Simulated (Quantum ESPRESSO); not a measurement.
**Angle-resolved view of monolayer T-MgBr2, strain -4 %**

Wanted: the bands by layer, the work function or ionisation potential, and valence spectra of monolayer T-MgBr2, strain -4 %.

Program: Quantum ESPRESSO 7.5. Level of theory: DFT, PBEsol, plane waves, ultrasoft GBRV pseudopotentials, scalar-relativistic. Results are calculated unless marked as measured.

### Step 1. The structure

The cell holds 3 atoms: 2 Br and 1 Mg. Its edges and angles: a = 3.658 Å, b = 3.658 Å, c = 18.130 Å, α = 90.0°, β = 90.0°, γ = 120.0°. It derives from MgBr2. How the cell was made: sheets cut from a layered crystal; 1 sheet; biaxial strain (%): -4. Regions: L1, 1 atom (1 Br); L2, 1 atom (1 Mg); L3, 1 atom (1 Br). Vacuum lies along c.

### Step 2. Relaxation

The cut or typed positions aren't at rest, and spectra shift with geometry, so the relaxation comes first. A dispersion term is on.

The input, relax.in:

```
&control
  calculation = 'relax'
  prefix = 'pes'
  outdir = './tmp'
  pseudo_dir = './pp'
  tprnfor = .true.
  nstep = 45
  forc_conv_thr = 0.00117
/
&system
  ibrav = 0
  nat = 3
  ntyp = 2
  ecutwfc = 40.0
  ecutrho = 200.0
  occupations = 'smearing'
  nbnd = 20
  smearing = 'fd'
  degauss = 0.00147
  vdw_corr = 'dft-d3'
  dftd3_version = 4
/
&electrons
  conv_thr = 1.8e-08
  mixing_beta = 0.3
  electron_maxstep = 120
  mixing_mode = 'local-TF'
/
&ions
/
ATOMIC_SPECIES
Br 79.9040 br_pbesol_v1.4.uspp.F.UPF
Mg 24.3050 mg_pbesol_v1.4.uspp.F.UPF
CELL_PARAMETERS angstrom
 3.657600000 0.000000000 0.000000000
 -1.828800000 3.167574517 0.000000000
 0.000000000 0.000000000 18.130000000
ATOMIC_POSITIONS crystal
Br 0.333333333 0.666666667 0.586321015
Mg 0.000000000 0.000000000 0.500000000
Br 0.666666667 0.333333333 0.413678985
K_POINTS automatic
6 6 1 0 0 0
```

Launch:

```
$ OMP_NUM_THREADS=1 mpirun -n 4 pw.x -nk 4 -in relax.in > relax.out
```

Log:

```text
Program PWSCF v.7.5 starts

     This program is part of the open-source Quantum ESPRESSO suite
     for quantum simulation of materials; please cite
         "P. Giannozzi et al., J. Phys.:Condens. Matter 21 395502 (2009);
         "P. Giannozzi et al., J. Phys.:Condens. Matter 29 465901 (2017);
         "P. Giannozzi et al., J. Chem. Phys. 152 154105 (2020);
          URL
     in publications or presentations arising from this work. More details at

     Parallel version (MPI & OpenMP), running on       4 processor cores
     Number of MPI processes:                 4
     Threads/MPI process:                     1

     MPI processes distributed on     1 nodes
     122959 MiB available memory on the printing compute node when the environment starts

     Current dimensions of program PWSCF are:
     Max number of different atomic species (ntypx) = 10
     Max number of k-points (npk) =  40000
     Max angular momentum in pseudopotentials (lmaxx) =  4
     Message from routine setup:
     using ibrav=0 with symmetry is DISCOURAGED, use correct ibrav instead

     K-points division:     npool     =       4
     Subspace diagonalization in iterative solution of the eigenvalue problem:
     a serial algorithm will be used

     G-vector sticks info
     --------------------
     sticks:   dense  smooth     PW     G-vecs:    dense   smooth      PW
     Sum         661     517    163                67703    48329    8037

     Using Slab Decomposition

     bravais-lattice index     =            0
     lattice parameter (alat)  =       6.9119  a.u.
     unit-cell volume          =    1417.4817 (a.u.)^3
     number of atoms/cell      =            3
     number of atomic types    =            2
     number of electrons       =        24.00
     number of Kohn-Sham states=           20
     kinetic-energy cutoff     =      40.0000  Ry
     charge density cutoff     =     200.0000  Ry
     scf convergence threshold =      1.8E-08
     mixing beta               =       0.3000
     number of iterations used =            8  local-TF  mixing
     energy convergence thresh.=      1.0E-04
     force convergence thresh. =      1.2E-03
     Exchange-correlation= SLA  PW   PSX  PSC
                           (   1   4  10   8   0   0   0)
     nstep                     =           45

     celldm(1)=   6.911862  celldm(2)=   0.000000  celldm(3)=   0.000000
     celldm(4)=   0.000000  celldm(5)=   0.000000  celldm(6)=   0.000000

     crystal axes: (cart. coord. in units of alat)
               a(1) = (   1.000000   0.000000   0.000000 )
               a(2) = (  -0.500000   0.866025   0.000000 )
               a(3) = (   0.000000   0.000000   4.956802 )

     reciprocal axes: (cart. coord. in units 2 pi/alat)
               b(1) = (  1.000000  0.577350 -0.000000 )
               b(2) = (  0.000000  1.154701  0.000000 )
               b(3) = (  0.000000 -0.000000  0.201743 )

     PseudoPot. # 1 for Br read from file:
     ./pp/br_pbesol_v1.4.uspp.F.UPF
     Pseudo is Ultrasoft + core correction, Zval =  7.0
     Generated by new atomic code, or converted to UPF format
     Using radial grid of  879 points,  6 beta functions with:
                l(1) =   0
                l(2) =   0
                l(3) =   1
                l(4) =   1
                l(5) =   2
                l(6) =   2
     Q(r) pseudized with  8 coefficients,  rinner =    1.200   1.200   1.200
                                                       1.200   1.200

     PseudoPot. # 2 for Mg read from file:
     ./pp/mg_pbesol_v1.4.uspp.F.UPF
     Pseudo is Ultrasoft, Zval = 10.0
     Generated by new atomic code, or converted to UPF format
     Using radial grid of  821 points,  7 beta functions with:
                l(1) =   0
                l(2) =   0
                l(3) =   0
                l(4) =   1
                l(5) =   1
                l(6) =   2
                l(7) =   2
     Q(r) pseudized with  8 coefficients,  rinner =    1.200   1.200   1.200
                                                       1.200   1.200

     atomic species   valence    mass     pseudopotential
     Br                7.00    79.90400     Br( 1.00)
     Mg               10.00    24.30500     Mg( 1.00)

     12 Sym. Ops., with inversion, found

   Cartesian axes

     site n.     atom                  positions (alat units)
         1        Br     tau(   1) = (  -0.0000000   0.5773503   2.9062773  )
         2        Mg     tau(   2) = (   0.0000000   0.0000000   2.4784011  )
         3        Br     tau(   3) = (   0.5000000   0.2886751   2.0505249  )

     --------------------------------------------
     DFT-D3 Dispersion Correction (3-body terms):
     --------------------------------------------
       Reference C6 values for interpolation:

         atom   Coordination number   C6
         Mg         0.000          1366.75
         Mg         0.963           902.54
         Mg         1.950           351.12
         Br         0.000           334.26
         Br         0.997           338.48

       Values used:

         atom   Coordination number  R0_AB[au]  C6      C8
         Br         3.449            3.181    338.47  21401.43
         Mg         7.047            3.292    351.12  31436.69
         Br         3.449            3.181    338.47  21401.43

         Molecular C6 ( Ry / a.u.^6 ) =      3020.53

     number of k points=     7  Fermi-Dirac smearing, width (Ry)=  0.0015
                       cart. coord. in units 2pi/alat
        k(    1) = (   0.0000000   0.0000000   0.0000000), wk =   0.0555556
        k(    2) = (   0.0000000   0.1924501   0.0000000), wk =   0.3333333
        k(    3) = (   0.0000000   0.3849002   0.0000000), wk =   0.3333333
        k(    4) = (   0.0000000  -0.5773503   0.0000000), wk =   0.1666667
        k(    5) = (   0.1666667   0.2886751   0.0000000), wk =   0.3333333
        k(    6) = (   0.1666667   0.4811252   0.0000000), wk =   0.6666667
        k(    7) = (   0.3333333   0.5773503   0.0000000), wk =   0.1111111

     Dense  grid:    67703 G-vectors     FFT dimensions: (  32,  32, 160)

     Smooth grid:    48329 G-vectors     FFT dimensions: (  27,  27, 144)

     Estimated max dynamical RAM per process >     109.48 MB

     Estimated total dynamical RAM >     388.32 MB

     Initial potential from superposition of free atoms

     starting charge      23.6997, renormalised to      24.0000

     negative rho (up, down):  4.134E-04 0.000E+00
     Starting wfcs are   13 randomized atomic wfcs +    7 random wfcs

     total cpu time spent up to now is        2.8 secs

[...]
ewald contribution        =     186.48929479 Ry
     DFT-D3 Dispersion         =      -0.03516912 Ry

     convergence has been achieved in   9 iterations

[...]
Forces acting on atoms (cartesian axes, Ry/au):

     atom    1 type  1   force =     0.00000000    0.00000000   -0.00119504
     atom    2 type  2   force =     0.00000000    0.00000000    0.00000000
     atom    3 type  1   force =    -0.00000000   -0.00000000    0.00119504

     Total force =     0.001690     Total SCF correction =     0.000019
     Energy error            =      1.2E-05 Ry
     Gradient error          =      1.2E-03 Ry/Bohr

     number of scf cycles    =   4
     number of bfgs steps    =   3

     energy             old  =    -206.5026227627 Ry
     energy             new  =    -206.5026347121 Ry

     CASE: energy            _new < energy            _old

     new trust radius        =       0.0060879989 bohr
     new conv_thr            =       0.0000000002 Ry

ATOMIC_POSITIONS (crystal)
Br               0.3333333330        0.6666666670        0.5858740824
Mg              -0.0000000000       -0.0000000000        0.5000000000
Br               0.6666666670        0.3333333330        0.4141259176

     XML data file
     NEW-OLD atomic charge density approx. for the potential

[...]
per-process dynamical memory:    59.7 Mb

     Self-consistent Calculation

[...]
Threshold (ethr) on eigenvalues was too large:
     Diagonalizing with lowered threshold

[...]
total energy              =    -206.50264462 Ry
[...]
iteration #  2     ecut=    40.00 Ry     beta= 0.30
     Davidson diagonalization with overlap
     ethr =  9.30E-09,  avg # of iterations =  1.0

[...]
total cpu time spent up to now is       61.8 secs

     total energy              =    -206.50264393 Ry
     estimated scf accuracy    <       0.00000155 Ry

     iteration #  3     ecut=    40.00 Ry     beta= 0.30
     Davidson diagonalization with overlap
     ethr =  6.47E-09,  avg # of iterations =  2.3

     negative rho (up, down):  7.705E-05 0.000E+00

     total cpu time spent up to now is       63.4 secs

     total energy              =    -206.50264424 Ry
     estimated scf accuracy    <       0.00000007 Ry

     iteration #  4     ecut=    40.00 Ry     beta= 0.30
     Davidson diagonalization with overlap
     ethr =  2.95E-10,  avg # of iterations =  4.9

     negative rho (up, down):  7.583E-05 0.000E+00

     total cpu time spent up to now is       65.3 secs

     total energy              =    -206.50264427 Ry
     estimated scf accuracy    <       0.00000004 Ry

     iteration #  5     ecut=    40.00 Ry     beta= 0.30
     Davidson diagonalization with overlap
     ethr =  1.54E-10,  avg # of iterations =  1.7

     negative rho (up, down):  7.583E-05 0.000E+00

     total cpu time spent up to now is       67.1 secs

     total energy              =    -206.50264425 Ry
     estimated scf accuracy    <          4.9E-09 Ry

     iteration #  6     ecut=    40.00 Ry     beta= 0.30
     Davidson diagonalization with overlap
     ethr =  2.02E-11,  avg # of iterations =  4.6

     negative rho (up, down):  7.728E-05 0.000E+00

     total cpu time spent up to now is       69.0 secs

     total energy              =    -206.50264425 Ry
     estimated scf accuracy    <          1.8E-09 Ry

     iteration #  7     ecut=    40.00 Ry     beta= 0.30
     Davidson diagonalization with overlap
     ethr =  7.32E-12,  avg # of iterations =  2.7

     negative rho (up, down):  7.809E-05 0.000E+00

     total cpu time spent up to now is       70.9 secs

     total energy              =    -206.50264425 Ry
     estimated scf accuracy    <          1.0E-09 Ry

     iteration #  8     ecut=    40.00 Ry     beta= 0.30
     Davidson diagonalization with overlap
     ethr =  4.16E-12,  avg # of iterations =  2.3

     negative rho (up, down):  7.961E-05 0.000E+00

     total cpu time spent up to now is       72.9 secs

     total energy              =    -206.50264425 Ry
     estimated scf accuracy    <          3.6E-10 Ry

     iteration #  9     ecut=    40.00 Ry     beta= 0.30
     Davidson diagonalization with overlap
     ethr =  1.51E-12,  avg # of iterations =  3.7

     negative rho (up, down):  8.031E-05 0.000E+00

     total cpu time spent up to now is       74.3 secs

     End of self-consistent calculation

          k = 0.0000 0.0000 0.0000 (  5979 PWs)   bands (ev):

[...]
4.4667   5.5629   5.9187   5.9187

          k = 0.0000 0.1925 0.0000 (  6018 PWs)   bands (ev):

[...]
4.6226   5.1846   5.5860   6.0473

          k = 0.0000 0.3849 0.0000 (  6062 PWs)   bands (ev):

[...]
5.0340   5.6946   5.8872   6.4052

          k = 0.0000-0.5774 0.0000 (  6074 PWs)   bands (ev):

   -77.2352 -44.2037 -44.1994 -44.1886 -16.7023 -16.5701  -7.2575  -6.7399
    -5.0609  -4.5552  -4.3949  -3.9711   2.0334   3.1180   3.3413   4.7780
     6.2554   6.5901   6.7128   7.1014

          k = 0.1667 0.2887 0.0000 (  6049 PWs)   bands (ev):

   -77.2353 -44.2013 -44.1992 -44.1890 -17.0494 -16.6961  -6.6001  -5.7332
    -5.2686  -4.3239  -4.2972  -4.0018   3.2472   3.8031   3.8540   4.8030
     5.0750   5.4029   5.5047   6.0781

          k = 0.1667 0.4811 0.0000 (  6086 PWs)   bands (ev):

   -77.2352 -44.2030 -44.2002 -44.1886 -16.7196 -16.5571  -6.9511  -6.4599
    -5.3636  -5.0175  -4.5066  -4.2199   2.7273   3.7788   4.2257   5.0826
     5.7048   6.0537   6.6098   6.9146

          k = 0.3333 0.5774 0.0000 (  6033 PWs)   bands (ev):

   -77.2352 -44.2020 -44.2020 -44.1885 -16.5568 -16.5568  -6.6631  -6.1837
    -6.1837  -5.6388  -4.4504  -4.4504   2.8890   4.2079   4.2079   6.5846
     6.7124   6.8282   6.8282   7.2577

     the Fermi energy is    -0.5011 ev

!    total energy              =    -206.50264425 Ry
     estimated scf accuracy    <          4.0E-11 Ry
     smearing contrib. (-TS)   =       0.00000000 Ry
     internal energy E=F+TS    =    -206.50264425 Ry

     The total energy is F=E-TS. E is the sum of the following terms:
     one-electron contribution =    -671.20904489 Ry
     hartree contribution      =     334.07939223 Ry
     xc contribution           =     -56.12943872 Ry
     ewald contribution        =     186.79163589 Ry
     DFT-D3 Dispersion         =      -0.03518876 Ry

     convergence has been achieved in   9 iterations

     negative rho (up, down):  8.031E-05 0.000E+00

     Forces acting on atoms (cartesian axes, Ry/au):

     atom    1 type  1   force =     0.00000000    0.00000000   -0.00036564
     atom    2 type  2   force =    -0.00000000    0.00000000    0.00000000
     atom    3 type  1   force =     0.00000000    0.00000000    0.00036564

     Total force =     0.000517     Total SCF correction =     0.000007
     Energy error            =      9.5E-06 Ry
     Gradient error          =      3.7E-04 Ry/Bohr

     bfgs converged in   5 scf cycles and   4 bfgs steps
     (criteria: energy <  1.0E-04 Ry, force <  1.2E-03 Ry/Bohr)

     End of BFGS Geometry Optimization

     Final energy             =    -206.5026442484 Ry

     File ./tmp/pes.bfgs deleted, as requested
Begin final coordinates

ATOMIC_POSITIONS (crystal)
Br               0.3333333330        0.6666666670        0.5858740824
Mg              -0.0000000000       -0.0000000000        0.5000000000
Br               0.6666666670        0.3333333330        0.4141259176
End final coordinates

     XML data file, charge density, pseudopotentials, collected wavefunctions

     Called by init_run:

     Called by electrons:

     Called by c_bands:

     Called by *egterg:

     Called by h_psi:
                                        0.00s GPU  (     511 calls)

     General routines

     Parallel routines

=------------------------------------------------------------------------------=
   JOB DONE.
=------------------------------------------------------------------------------=
```

The job ended after 76 s (4 MPI ranks of Intel Xeon at 2.70GHz, shared host).

Relaxation path:

| step | energy less that of the first step (eV) | largest force (eV/Å) |
| --- | --- | --- |
| 1 | 0.0000 | 0.0632 |
| 2 | -0.0002 | 0.0552 |
| 3 | -0.0003 | 0.0449 |
| 4 | -0.0005 | 0.0307 |
| 5 | -0.0006 | 0.0094 |

Final coordinates:

```xyz
3
Lattice="3.6576 0.0000 0.0000 -1.8288 3.1676 0.0000 0.0000 0.0000 18.1300" Properties=species:S:1:pos:R:3
Br    0.0000    2.1117   10.6219
Mg    0.0000    0.0000    9.0650
Br    1.8288    1.0559    7.5081
```

A gap read on the k-mesh alone can miss the band edges.

This step gave:

* free energy: -2809.6116 eV
* Fermi energy: -0.5011 eV
* gap on the k-mesh: 4.886 eV

[end of part 1 of 4]

[Logs are printed without paths, hosts, clocks, repeated set-up lines and the standing remarks that a program may print on its own settings, such as how far it seeks lower states.]

[Hosts, paths, dates, database ids (printed as entryN), source tags and the programs' standing remarks are cut or masked in the printed files.]

[Maps of the electrostatic potential energy from the unnamed code leave out the sawtooth potential of an applied field or a dipole correction, so their vacuum need not be flat; work functions include it.]
